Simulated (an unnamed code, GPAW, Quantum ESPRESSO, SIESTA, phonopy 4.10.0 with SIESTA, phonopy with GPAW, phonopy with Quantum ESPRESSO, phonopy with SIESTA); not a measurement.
# Sr3SnO (Pm-3m): frozen phonons in the unit cell, part 2 of 2

Is this structure of Sr3SnO (Pm-3m) stable at the zone centre, and do the programs agree?

Quantum ESPRESSO 7.5; DFT LDA, plane waves, GBRV ultrasoft pseudopotentials (first level; the others are named where they enter).

So far, highest optical zone-centre mode (no LO-TO term) (cm⁻¹): step 5 (force constants by phonopy, Quantum ESPRESSO LDA (own cell)) 264; step 8 (from forces to phonons, GPAW LDA (own cell)) 265.

## 11. Displaced cells, SIESTA LDA DZP (own cell)

forces.py

```python
import os
import numpy as np
from ase.io import read, write
from ase.units import Rydberg
from ase.calculators.siesta import Siesta
from ase.calculators.siesta.parameters import Species
from glob import glob

def calculator(label):
    return Siesta(label='siesta', directory=label, command='mpirun -n 8 siesta < PREFIX.fdf > PREFIX.out', xc='PW92', basis_set='DZP',
                  energy_shift=0.005 * Rydberg, mesh_cutoff=800 * Rydberg, spin='non-polarized', pseudo_path=os.path.abspath('pseudo'), symlink_pseudos=True,
                  species=[Species(symbol=e, basis_set='DZP', pseudopotential=e + '.psml') for e in ['Sr', 'Sn', 'O']],
                  fdf_arguments={'kgrid.MonkhorstPack': ['8 0 0 0.0', '0 8 0 0.0', '0 0 8 0.0'], 'SCF.DM.Tolerance': 1e-6, 'MaxSCFIterations': 200, 'SCF.MustConverge': True,
                                 'ElectronicTemperature': '0.1 eV', 'SCF.Mixer.Weight': 0.2, 'SCF.Mixer.History': 8, 'Diag.ParallelOverK': True,
                                 'Grid.CellSampling': ['0.5 0.5 0.0', '0.5 0.0 0.5', '0.0 0.5 0.5']})

forces = []
for name in sorted(glob('POSCAR-*')):
    atoms = read(name, format='vasp')
    atoms.calc = calculator(name.replace('POSCAR', 'disp'))
    forces.append(atoms.get_forces())
    print(name, 'energy', round(atoms.get_potential_energy(), 6), 'eV  largest force', round(float(abs(forces[-1]).max()), 5), 'eV/A', flush=True)
np.save('forces.npy', np.array(forces))
```

POSCAR

```
Sr Sn O 
 1.0000000000000000
     5.2126613000000006    0.0000000000000000    0.0000000000000000
     0.0000000000000000    5.2126613000000006    0.0000000000000000
     0.0000000000000000    0.0000000000000000    5.2126613000000006
 Sr  Sn  O  
   3   1   1
Direct
  0.0000000000000000  0.5000000000000000  0.5000000000000000
  0.5000000000000000  0.0000000000000000  0.5000000000000000
  0.5000000000000000  0.5000000000000000  0.0000000000000000
  0.0000000000000000  0.0000000000000000  0.0000000000000000
  0.5000000000000000  0.5000000000000000  0.5000000000000000
```

displace.py

```python
import phonopy
from phonopy.interface.calculator import read_crystal_structure, write_supercells_with_displacements

cell, info = read_crystal_structure('POSCAR', interface_mode='vasp')
ph = phonopy.Phonopy(cell, supercell_matrix=[1, 1, 1], primitive_matrix='P')
ph.generate_displacements(distance=0.02)
write_supercells_with_displacements('vasp', ph.supercell, ph.supercells_with_displacements)
ph.save('phonopy_disp.yaml')
print(len(ph.supercells_with_displacements), 'displaced supercells of', len(ph.supercell), 'atoms')
```

Command:

```sh
> python displace.py
> python forces.py
```

Numbers from this step:

```yaml
net_force_left_over_by_displaced_cell: 7.00e-5, 0.00143, 1.20e-4 eV/Å
```

The largest force components lie between 0.081 and 0.11 eV/Å.

## 12. Force constants by phonopy, SIESTA LDA DZP (own cell)

phonons.py

```python
import numpy as np
import phonopy

ph = phonopy.load('phonopy_disp.yaml', produce_fc=False, is_nac=False)
f = np.load('forces.npy')
ph.forces = f - f.mean(axis=1, keepdims=True)
ph.produce_force_constants()
ph.symmetrize_force_constants()
ph.run_qpoints([[0, 0, 0]])
print('THz', np.round(ph.qpoints.frequencies[0], 3))
ph.set_irreps([0, 0, 0], degeneracy_tolerance=0.05)
ph.show_irreps()
```

Command:

```sh
> python phonons.py
```

Numbers from this step:

```
highest optical zone-centre mode (no LO-TO term) : 301.4 cm⁻¹
lowest optical zone-centre mode                  : 109.4 cm⁻¹
```

No LO-TO term; unit eigenvectors of the mass-weighted matrix. The modes at Γ (shares of kinetic energy by element, %):

| mode | frequency (cm⁻¹) | symmetry | Sr % | Sn % | O % |
| --- | --- | --- | --- | --- | --- |
| 1 | 0.0 | T1u | 66 | 30 | 4 |
| 2 | 0.0 | T1u | 66 | 30 | 4 |
| 3 | 0.0 | T1u | 66 | 30 | 4 |
| 4 | 109.4 | T2u | 100 | 0 | 0 |
| 5 | 109.4 | T2u | 100 | 0 | 0 |
| 6 | 109.4 | T2u | 100 | 0 | 0 |
| 7 | 113.1 | T1u | 30 | 69 | 1 |
| 8 | 113.1 | T1u | 30 | 69 | 1 |
| 9 | 113.1 | T1u | 30 | 69 | 1 |
| 10 | 184.6 | T1u | 99 | 1 | 0 |
| 11 | 184.6 | T1u | 99 | 1 | 0 |
| 12 | 184.6 | T1u | 99 | 1 | 0 |
| 13 | 301.4 | T1u | 5 | 0 | 95 |
| 14 | 301.4 | T1u | 5 | 0 | 95 |
| 15 | 301.4 | T1u | 5 | 0 | 95 |

Displacements in mode 6 (109.4 cm⁻¹), the largest set to 1:
```
Sr1  0.00  0.21 -1.00
Sr2  0.18  0.00  1.00
Sr3 -0.18 -0.21  0.00
Sn4  0.00  0.00  0.00
O5   0.00  0.00  0.00
```

Displacements in mode 13 (301.4 cm⁻¹), the largest set to 1:
```
Sr1  0.00 -0.05 -0.01
Sr2  0.00 -0.06 -0.01
Sr3  0.00 -0.05 -0.01
Sn4  0.00 -0.01  0.00
O5   0.00  1.00  0.13
```

The highest optical mode goes from 264 cm⁻¹ in the first level to 301 cm⁻¹, in a cell 11.6 % larger.

## 13. The two compared: Quantum ESPRESSO LDA GBRV ultrasoft 45 (own cell) and SIESTA LDA DZP (own cell)

Worked out from the results:

| Property | Result |
| --- | --- |
| root-mean-square difference | 26.48 cm⁻¹ |
| largest difference | 37.67 cm⁻¹ |

Optical modes, paired by symmetry label. Frequencies side by side, by row:

| q (reciprocal lattice) | mode | Quantum ESPRESSO LDA GBRV ultrasoft 45 (own cell) (cm⁻¹) | SIESTA LDA DZP (own cell) (cm⁻¹) |
| --- | --- | --- | --- |
| 0 0 0 | 4 | 85.63 | 109.4 |
| 0 0 0 | 5 | 85.63 | 109.4 |
| 0 0 0 | 6 | 85.63 | 109.4 |
| 0 0 0 | 7 | 91.29 | 113.1 |
| 0 0 0 | 8 | 91.29 | 113.1 |
| 0 0 0 | 9 | 91.29 | 113.1 |
| 0 0 0 | 10 | 166 | 184.6 |
| 0 0 0 | 11 | 166 | 184.6 |
| 0 0 0 | 12 | 166 | 184.6 |
| 0 0 0 | 13 | 263.7 | 301.4 |
| 0 0 0 | 14 | 263.7 | 301.4 |
| 0 0 0 | 15 | 263.7 | 301.4 |

The largest difference on the solved modes is 37.7 cm⁻¹, 14 % of the first level's highest frequency, on a mode that goes from 264 to 301 cm⁻¹. With one functional a miss of this size is no scatter between programs: it points to the atomic-orbital basis or the pseudopotentials of the second run.

## 14. All levels side by side

Results are set side by side.

Optical modes at the zone centre, no LO-TO term. Levels:

| level | volume (Å³/atom) | highest (cm⁻¹) | median (cm⁻¹) | lowest optical (cm⁻¹) | imaginary modes |
| --- | --- | --- | --- | --- | --- |
| Quantum ESPRESSO LDA GBRV ultrasoft 45 (own cell) | 25.37 | 263.7 | 128.6 | 85.6 | 0 |
| GPAW LDA 650 (own cell) | 25.53 | 264.5 | 128.5 | 85.9 | 0 |
| SIESTA LDA DZP (own cell) | 28.33 | 301.4 | 148.8 | 109.4 | 0 |

The highest mode spans 263.7 to 301.4 cm⁻¹ over the rows.

## 15. Outcome

| Item | Value |
| --- | --- |
| space group after relaxation | Pm-3m |
| highest and lowest optical mode, Quantum ESPRESSO LDA GBRV ultrasoft 45 (own cell) | 264 and 86 cm⁻¹ |
| highest and lowest optical mode, GPAW LDA 650 (own cell) | 264 and 86 cm⁻¹ |
| highest and lowest optical mode, SIESTA LDA DZP (own cell) | 301 and 109 cm⁻¹ |
| highest optical zone-centre mode (no LO-TO term) (first level) | 263.7 cm⁻¹ |

**Reading.** With Quantum ESPRESSO LDA the optical modes of Sr3SnO at the zone centre run from 86 to 264 cm⁻¹, so it is stable at Γ. Each in its own relaxed cell, GPAW LDA 650 misses Quantum ESPRESSO LDA GBRV ultrasoft 45 by 0.19 %, and SIESTA LDA DZP, the farthest, misses it by 10 % of its highest frequency (root mean square). GPAW LDA 650 (own cell) and SIESTA LDA DZP (own cell) stand 9.9 % apart by the same measure. Where modes are paired by rank, a crossing of modes can hide larger changes than these shares show. No row of the table has an imaginary mode at the zone centre; other wavevectors were not solved. These are harmonic frequencies at zero temperature: anharmonic shifts and linewidths and thermal expansion are left out. The functional closes or nearly closes the gap here, so the crystal was run with smearing as for a metal, whatever it is in nature. The unnamed code's run uses PAW files made for PBE under another functional. The electrons are smeared by 0.1 eV in the forces, which acts like an electron temperature; in a metal or semimetal, modes can move by several per cent with it and with the k mesh.

[Host names and launcher messages were left out of these logs when they were recorded.]

[Logs are printed without paths, hosts, clocks, repeated set-up lines and the standing remarks that a program may print on its own settings, such as how far it seeks lower states.]

[Hosts, paths, dates, database ids (printed as entryN), source tags and the programs' standing remarks are cut or masked in the printed files.]
